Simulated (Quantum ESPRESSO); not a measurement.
# Collinear magnetic orders of MnSe with Quantum ESPRESSO

A self-consistent run ends on one state, which hangs on the start. Several orders of MnSe are started in Quantum ESPRESSO and their energies compared.

Program: Quantum ESPRESSO 7.5. Level of theory: PBE; plane waves with GBRV 1.5 PBE potentials, no spin-orbit coupling. Results are calculated unless marked as measured.

**1. The starting structure**

It takes space group P6_3/mmc (No. 194, hexagonal). The conventional cell has a = 3.859 Å, b = 3.859 Å, c = 5.972 Å, α = 90.00°, β = 90.00°, γ = 120.00°. Nearest to Mn lie 6 Se at 2.68 Å and 2 Mn at 2.99 Å. Nearest to Se lie 6 Mn at 2.68 Å. Farther neighbours and most contacts between anions are not listed.

The cell comes from Materials Project 2023-11-01, a database of computed structures, and need not be the stable phase.

**2. Start 1: ferro ++**

The signs are those of the starting moments on the seeded atoms, the atoms that are given a moment.

pw.in

```
&CONTROL
  calculation = 'scf'
  prefix = 'pwscf'
  outdir = './tmp'
  pseudo_dir = './pseudo'
  disk_io = 'nowf'
/
&SYSTEM
  ibrav = 0
  nat = 4
  ntyp = 2
  ecutwfc = 40
  ecutrho = 280
  nbnd = 34
  occupations = 'smearing'
  smearing = 'gaussian'
  degauss = 0.00734986
  nspin = 2
  starting_magnetization(1) = 0.3
  starting_magnetization(2) = 0
/
&ELECTRONS
  conv_thr = 8d-09
  electron_maxstep = 150
  mixing_beta = 0.3
/
ATOMIC_SPECIES
Mn     54.9380 mn_pbe_v1.5.uspp.F.UPF
Se     78.9710 se_pbe_v1.uspp.F.UPF
CELL_PARAMETERS bohr
   7.2931519351    0.0000000000    0.0000000000
  -3.6465759674    6.3160548494    0.0000000000
   0.0000000000    0.0000000000   11.2862210937
ATOMIC_POSITIONS crystal
Mn      0.0000000000    0.0000000000    0.0000000000
Mn      0.0000000000    0.0000000000    0.5000000000
Se      0.6666666700    0.3333333300    0.2500000000
Se      0.3333333300    0.6666666700    0.7500000000
K_POINTS automatic
6 6 6 0 0 0
```

Started as:

```sh
OMP_NUM_THREADS=1 mpirun -n 2 pw.x -nk 2 -in pw.in > pw.out
```

Log:

```text
Program PWSCF v.7.5 starts

     Message from routine setup:
     using ibrav=0 with symmetry is DISCOURAGED, use correct ibrav instead

     K-points division:     npool     =       2
     Subspace diagonalization in iterative solution of the eigenvalue problem:

     G-vector sticks info
     --------------------
     sticks:   dense  smooth     PW     G-vecs:    dense   smooth      PW
     Sum        1027     583    169                41167    17703    2917

     Using Slab Decomposition

     bravais-lattice index     =            0
     lattice parameter (alat)  =       7.2932  a.u.
     unit-cell volume          =     519.8879 (a.u.)^3
     number of atoms/cell      =            4
     number of atomic types    =            2
     number of electrons       =        42.00
     number of Kohn-Sham states=           34
     kinetic-energy cutoff     =      40.0000  Ry
     charge density cutoff     =     280.0000  Ry
     scf convergence threshold =      8.0E-09
     mixing beta               =       0.3000
     number of iterations used =            8  plain     mixing
     Exchange-correlation= SLA  PW   PBE  PBE
                           (   1   4   3   4   0   0   0)

     celldm(1)=   7.293152  celldm(2)=   0.000000  celldm(3)=   0.000000
     celldm(4)=   0.000000  celldm(5)=   0.000000  celldm(6)=   0.000000

     crystal axes: (cart. coord. in units of alat)
               a(1) = (   1.000000   0.000000   0.000000 )
               a(2) = (  -0.500000   0.866025   0.000000 )
               a(3) = (   0.000000   0.000000   1.547509 )

     reciprocal axes: (cart. coord. in units 2 pi/alat)
               b(1) = (  1.000000  0.577350 -0.000000 )
               b(2) = (  0.000000  1.154701  0.000000 )
               b(3) = (  0.000000 -0.000000  0.646200 )

     PseudoPot. # 1 for Mn read from file:
     mn_pbe_v1.5.uspp.F.UPF
     Pseudo is Ultrasoft + core correction, Zval = 15.0
     Generated by new atomic code, or converted to UPF format
     Using radial grid of  859 points,  6 beta functions with:
                l(1) =   0
                l(2) =   0
                l(3) =   1
                l(4) =   1
                l(5) =   2
                l(6) =   2
     Q(r) pseudized with  8 coefficients,  rinner =    0.950   0.950   0.950
                                                       0.950   0.950

     PseudoPot. # 2 for Se read from file:
     se_pbe_v1.uspp.F.UPF
     Pseudo is Ultrasoft + core correction, Zval =  6.0
     Generated by new atomic code, or converted to UPF format
     Using radial grid of  877 points,  6 beta functions with:
                l(1) =   0
                l(2) =   0
                l(3) =   1
                l(4) =   1
                l(5) =   2
                l(6) =   2
     Q(r) pseudized with  8 coefficients,  rinner =    1.300   1.300   1.300
                                                       1.300   1.300

     atomic species   valence    mass     pseudopotential
     Mn               15.00    54.93800     Mn( 1.00)
     Se                6.00    78.97100     Se( 1.00)

     Starting magnetic structure
     atomic species   magnetization
     Mn              0.300
     Se              0.000

     24 Sym. Ops., with inversion, found (12 have fractional translation)

   Cartesian axes

     site n.     atom                  positions (alat units)
         1        Mn     tau(   1) = (   0.0000000   0.0000000   0.0000000  )
         2        Mn     tau(   2) = (   0.0000000   0.0000000   0.7737547  )
         3        Se     tau(   3) = (   0.5000000   0.2886751   0.3868773  )
         4        Se     tau(   4) = (  -0.0000000   0.5773503   1.1606320  )

     number of k points=    28  Gaussian smearing, width (Ry)=  0.0073
                       cart. coord. in units 2pi/alat
        k(    1) = (   0.0000000   0.0000000   0.0000000), wk =   0.0046296
        k(    2) = (   0.0000000   0.0000000   0.1076999), wk =   0.0092593
        k(    3) = (   0.0000000   0.0000000   0.2153999), wk =   0.0092593
        k(    4) = (   0.0000000   0.0000000  -0.3230998), wk =   0.0046296
        k(    5) = (   0.0000000   0.1924501   0.0000000), wk =   0.0277778
        [... 23 further k-points ...]

     Dense  grid:    41167 G-vectors     FFT dimensions: (  40,  40,  64)

     Smooth grid:    17703 G-vectors     FFT dimensions: (  30,  30,  48)

     Check: negative core charge=   -0.000028
     Generating pointlists ...
     new r_m :   0.2867 (alat units)  2.0908 (a.u.) for type    1
     new r_m :   0.2867 (alat units)  2.0908 (a.u.) for type    2

     Initial potential from superposition of free atoms

     starting charge      40.9997, renormalised to      42.0000
     Starting wfcs are   34 randomized atomic wfcs

     Self-consistent Calculation

     iteration #  1     ecut=    40.00 Ry     beta= 0.30
     Davidson diagonalization with overlap
     ethr =  1.00E-02,  avg # of iterations =  4.7

     total energy              =    -509.40999518 Ry
     estimated scf accuracy    <       1.23107004 Ry

     total magnetization       =     8.61 Bohr mag/cell
     absolute magnetization    =     8.61 Bohr mag/cell

     iteration #  2     ecut=    40.00 Ry     beta= 0.30
     Davidson diagonalization with overlap
     ethr =  2.93E-03,  avg # of iterations =  2.0

     total energy              =    -509.68847735 Ry
     estimated scf accuracy    <       0.15047590 Ry

     total magnetization       =     8.32 Bohr mag/cell
     absolute magnetization    =     8.32 Bohr mag/cell

     iteration #  3     ecut=    40.00 Ry     beta= 0.30
     Davidson diagonalization with overlap
     ethr =  3.58E-04,  avg # of iterations =  1.5

     total energy              =    -509.71940963 Ry
     estimated scf accuracy    <       0.01691664 Ry

     total magnetization       =     8.77 Bohr mag/cell
     absolute magnetization    =     8.77 Bohr mag/cell

     [... further iterations left out ...]

     iteration #  8     ecut=    40.00 Ry     beta= 0.30
     Davidson diagonalization with overlap
     ethr =  4.32E-09,  avg # of iterations =  4.6

     negative rho (up, down):  0.000E+00 7.250E-04

     total energy              =    -509.72432729 Ry
     estimated scf accuracy    <       0.00000030 Ry

     total magnetization       =     8.77 Bohr mag/cell
     absolute magnetization    =     8.78 Bohr mag/cell

     iteration #  9     ecut=    40.00 Ry     beta= 0.30
     Davidson diagonalization with overlap
     ethr =  7.21E-10,  avg # of iterations =  4.0

     negative rho (up, down):  0.000E+00 7.247E-04

     total energy              =    -509.72432758 Ry
     estimated scf accuracy    <       0.00000012 Ry

     total magnetization       =     8.77 Bohr mag/cell
     absolute magnetization    =     8.78 Bohr mag/cell

     iteration # 10     ecut=    40.00 Ry     beta= 0.30
     Davidson diagonalization with overlap
     ethr =  2.87E-10,  avg # of iterations =  2.3

     negative rho (up, down):  0.000E+00 7.243E-04

     total energy              =    -509.72432768 Ry
     estimated scf accuracy    <          9.8E-09 Ry

     total magnetization       =     8.77 Bohr mag/cell
     absolute magnetization    =     8.78 Bohr mag/cell

     iteration # 11     ecut=    40.00 Ry     beta= 0.30
     Davidson diagonalization with overlap
     ethr =  2.33E-11,  avg # of iterations =  3.6

     negative rho (up, down):  0.000E+00 7.239E-04

     Magnetic moment per site  (integrated on atomic sphere of radius R)
     atom   1 (R=0.287)  charge= 13.3879  magn=  4.0135
     atom   2 (R=0.287)  charge= 13.3879  magn=  4.0135
     atom   3 (R=0.287)  charge=  4.2516  magn=  0.0742
     atom   4 (R=0.287)  charge=  4.2516  magn=  0.0742

     End of self-consistent calculation

     [... lines left out ...]
     the Fermi energy is    10.1827 ev

!    total energy              =    -509.72432774 Ry
     estimated scf accuracy    <          3.1E-09 Ry
     smearing contrib. (-TS)   =      -0.00100377 Ry
     internal energy E=F+TS    =    -509.72332397 Ry

     The total energy is F=E-TS. E is the sum of the following terms:
     one-electron contribution =    -282.38102501 Ry
     hartree contribution      =     156.68336942 Ry
     xc contribution           =    -112.92599153 Ry
     ewald contribution        =    -271.09967685 Ry

     total magnetization       =     8.77 Bohr mag/cell
     absolute magnetization    =     8.78 Bohr mag/cell

     convergence has been achieved in  11 iterations

=------------------------------------------------------------------------------=
   JOB DONE.
=------------------------------------------------------------------------------=
```

Run time: 46 s. Hardware: 2 MPI ranks of Arm Neoverse V1, shared host; peak memory 0.33 GiB.

Spin moment in the atom's sphere by atom:

```
atom  spin moment in the atom's sphere (μB)
 Mn1                                   4.01
 Mn2                                   4.01
 Se3                                   0.07
 Se4                                   0.07
```

Numbers from this step:

| Property | Result |
| --- | --- |
| smearing term TS | 0.01366 eV |
| magnetization | 8.771 μB |
| absolute magnetization | 8.776 μB |
| final state | ferromagnetic |

**3. Start 2: antiferro q=(0,1/2,0) +−+−**

The cell is doubled to 8 atoms to hold this order. The wavevector q is in fractions of the reciprocal vectors of the crystal's primitive cell, as the cells of these inputs are built from it; moments change sign between cells as cos(2π q·R).

pw.in

```
&CONTROL
  calculation = 'scf'
  prefix = 'pwscf'
  outdir = './tmp'
  pseudo_dir = './pseudo'
  disk_io = 'nowf'
/
&SYSTEM
  ibrav = 0
  nat = 8
  ntyp = 3
  ecutwfc = 40
  ecutrho = 280
  nbnd = 55
  occupations = 'smearing'
  smearing = 'gaussian'
  degauss = 0.00734986
  nspin = 2
  starting_magnetization(1) = 0.3
  starting_magnetization(2) = -0.3
  starting_magnetization(3) = 0
/
&ELECTRONS
  conv_thr = 1.6d-08
  electron_maxstep = 150
  mixing_beta = 0.3
/
ATOMIC_SPECIES
Mn1    54.9380 mn_pbe_v1.5.uspp.F.UPF
Mn2    54.9380 mn_pbe_v1.5.uspp.F.UPF
Se     78.9710 se_pbe_v1.uspp.F.UPF
CELL_PARAMETERS bohr
   7.2931519351    0.0000000000    0.0000000000
  -7.2931519349   12.6321096987    0.0000000000
   0.0000000000    0.0000000000   11.2862210937
ATOMIC_POSITIONS crystal
Mn1     0.0000000000    0.0000000000    0.0000000000
Mn2     0.0000000000    0.5000000000    0.0000000000
Mn1     0.0000000000    0.0000000000    0.5000000000
Mn2     0.0000000000    0.5000000000    0.5000000000
Se      0.6666666700    0.1666666650    0.2500000000
Se      0.6666666700    0.6666666650    0.2500000000
Se      0.3333333300    0.3333333350    0.7500000000
Se      0.3333333300    0.8333333350    0.7500000000
K_POINTS automatic
6 3 6 0 0 0
```

Log:

```text
[banner, memory and clock lines left out]
Program PWSCF v.7.5 starts

     Message from routine setup:
     using ibrav=0 with symmetry is DISCOURAGED, use correct ibrav instead

     bravais-lattice index     =            0
     lattice parameter (alat)  =       7.2932  a.u.
     unit-cell volume          =    1039.7758 (a.u.)^3
     number of atoms/cell      =            8
     number of atomic types    =            3
     number of electrons       =        84.00
     number of Kohn-Sham states=           55
     kinetic-energy cutoff     =      40.0000  Ry
     charge density cutoff     =     280.0000  Ry
     scf convergence threshold =      1.6E-08
     mixing beta               =       0.3000
     number of iterations used =            8  plain     mixing
     Exchange-correlation= SLA  PW   PBE  PBE
                           (   1   4   3   4   0   0   0)

     celldm(1)=   7.293152  celldm(2)=   0.000000  celldm(3)=   0.000000
     celldm(4)=   0.000000  celldm(5)=   0.000000  celldm(6)=   0.000000

     crystal axes: (cart. coord. in units of alat)
               a(1) = (   1.000000   0.000000   0.000000 )
               a(2) = (  -1.000000   1.732051   0.000000 )
               a(3) = (   0.000000   0.000000   1.547509 )

     reciprocal axes: (cart. coord. in units 2 pi/alat)
               b(1) = (  1.000000  0.577350 -0.000000 )
               b(2) = (  0.000000  0.577350  0.000000 )
               b(3) = (  0.000000 -0.000000  0.646200 )

     PseudoPot. # 1 for Mn read from file:
     mn_pbe_v1.5.uspp.F.UPF
     Pseudo is Ultrasoft + core correction, Zval = 15.0

     PseudoPot. # 2 for Mn read from file:
     mn_pbe_v1.5.uspp.F.UPF
     Pseudo is Ultrasoft + core correction, Zval = 15.0

     PseudoPot. # 3 for Se read from file:
     se_pbe_v1.uspp.F.UPF
     Pseudo is Ultrasoft + core correction, Zval =  6.0

     atomic species   valence    mass     pseudopotential
     Mn1              15.00    54.93800     Mn( 1.00)
     Mn2              15.00    54.93800     Mn( 1.00)
     Se                6.00    78.97100     Se( 1.00)

     Starting magnetic structure
     atomic species   magnetization
     Mn1             0.300
     Mn2            -0.300
     Se              0.000

      8 Sym. Ops., with inversion, found ( 4 have fractional translation)

   Cartesian axes

     site n.     atom                  positions (alat units)
         1        Mn1    tau(   1) = (   0.0000000   0.0000000   0.0000000  )
         2        Mn2    tau(   2) = (  -0.5000000   0.8660254   0.0000000  )
         3        Mn1    tau(   3) = (   0.0000000   0.0000000   0.7737547  )
         4        Mn2    tau(   4) = (  -0.5000000   0.8660254   0.7737547  )
         5        Se     tau(   5) = (   0.5000000   0.2886751   0.3868773  )
         6        Se     tau(   6) = (   0.0000000   1.1547005   0.3868773  )
         7        Se     tau(   7) = (  -0.0000000   0.5773503   1.1606320  )
         8        Se     tau(   8) = (  -0.5000000   1.4433757   1.1606320  )

     number of k points=    32  Gaussian smearing, width (Ry)=  0.0073
                       cart. coord. in units 2pi/alat
        k(    1) = (   0.0000000   0.0000000   0.0000000), wk =   0.0092593
        k(    2) = (   0.0000000   0.0000000   0.1076999), wk =   0.0185185
        k(    3) = (   0.0000000   0.0000000   0.2153999), wk =   0.0185185
        k(    4) = (   0.0000000   0.0000000  -0.3230998), wk =   0.0092593
        k(    5) = (   0.0000000   0.1924501   0.0000000), wk =   0.0185185
        [... 27 further k-points ...]

     Dense  grid:    82301 G-vectors     FFT dimensions: (  40,  80,  64)

     Smooth grid:    35455 G-vectors     FFT dimensions: (  30,  60,  48)

     Check: negative core charge=   -0.000028
     Generating pointlists ...
     new r_m :   0.2867 (alat units)  2.0908 (a.u.) for type    1
     new r_m :   0.2867 (alat units)  2.0908 (a.u.) for type    2
     new r_m :   0.2867 (alat units)  2.0908 (a.u.) for type    3

     Initial potential from superposition of free atoms

     starting charge      81.9994, renormalised to      84.0000
     Starting wfcs are   68 randomized atomic wfcs

     Self-consistent Calculation

     iteration #  1     ecut=    40.00 Ry     beta= 0.30
     Davidson diagonalization with overlap
     ethr =  1.00E-02,  avg # of iterations =  3.4

     total energy              =   -1019.01906660 Ry
     estimated scf accuracy    <       2.00040493 Ry

     total magnetization       =     0.00 Bohr mag/cell
     absolute magnetization    =    17.33 Bohr mag/cell

     iteration #  2     ecut=    40.00 Ry     beta= 0.30
     Davidson diagonalization with overlap
     ethr =  2.38E-03,  avg # of iterations =  2.6

     total energy              =   -1019.43681084 Ry
     estimated scf accuracy    <       0.08963978 Ry

     total magnetization       =    -0.00 Bohr mag/cell
     absolute magnetization    =    16.99 Bohr mag/cell

     [... further iterations left out ...]

     iteration # 12     ecut=    40.00 Ry     beta= 0.30
     Davidson diagonalization with overlap
     ethr =  5.69E-10,  avg # of iterations =  4.0

     negative rho (up, down):  8.173E-04 8.172E-04

     total energy              =   -1019.47315377 Ry
     estimated scf accuracy    <       0.00000016 Ry

     total magnetization       =    -0.00 Bohr mag/cell
     absolute magnetization    =    17.44 Bohr mag/cell

     iteration # 13     ecut=    40.00 Ry     beta= 0.30
     Davidson diagonalization with overlap
     ethr =  1.91E-10,  avg # of iterations =  2.1

     negative rho (up, down):  8.174E-04 8.174E-04

     Magnetic moment per site  (integrated on atomic sphere of radius R)
     atom   1 (R=0.287)  charge= 13.3840  magn=  4.0677
     atom   2 (R=0.287)  charge= 13.3840  magn= -4.0677
     atom   3 (R=0.287)  charge= 13.3840  magn=  4.0677
     atom   4 (R=0.287)  charge= 13.3840  magn= -4.0677
     atom   5 (R=0.287)  charge=  4.2649  magn=  0.0283
     atom   6 (R=0.287)  charge=  4.2649  magn= -0.0283
     atom   7 (R=0.287)  charge=  4.2649  magn= -0.0283
     atom   8 (R=0.287)  charge=  4.2649  magn=  0.0283

     End of self-consistent calculation

     [... lines left out ...]
     the Fermi energy is     9.9794 ev

!    total energy              =   -1019.47315383 Ry
     estimated scf accuracy    <       0.00000001 Ry
     smearing contrib. (-TS)   =      -0.00061409 Ry
     internal energy E=F+TS    =   -1019.47253974 Ry

     The total energy is F=E-TS. E is the sum of the following terms:
     one-electron contribution =    -564.78906002 Ry
     hartree contribution      =     313.47700619 Ry
     xc contribution           =    -225.96113221 Ry
     ewald contribution        =    -542.19935369 Ry

     total magnetization       =     0.00 Bohr mag/cell
     absolute magnetization    =    17.44 Bohr mag/cell

     convergence has been achieved in  13 iterations
```

It took 4.1 min on 2 MPI ranks; peak memory 0.72 GiB; 8.2 min of CPU time.

Spin moment in the atom's sphere by atom:

```
atom  spin moment in the atom's sphere (μB)
 Mn1                                   4.07
 Mn2                                  -4.07
 Mn3                                   4.07
 Mn4                                  -4.07
 Se5                                   0.03
 Se6                                  -0.03
 Se7                                  -0.03
 Se8                                   0.03
```

Read from the output:

* smearing term TS: 0.008355 eV
* magnetization: 0 μB
* absolute magnetization: 17.44 μB
* final state: antiferromagnetic

(Continued in part 2 of 3.)

[Logs and program files are shortened in this print: banners, set-up blocks, solver, clock and traceback lines can be left out without a mark of their own.]

[Logs are printed without paths, hosts, clocks, repeated set-up lines and the standing remarks that a program may print on its own settings, such as how far it seeks lower states.]

[Hosts, paths, dates, database ids (printed as entryN), source tags and the programs' standing remarks are cut or masked in the printed files.]

[Where a cell is said to come from a database of computed structures, the database is the Materials Project.]
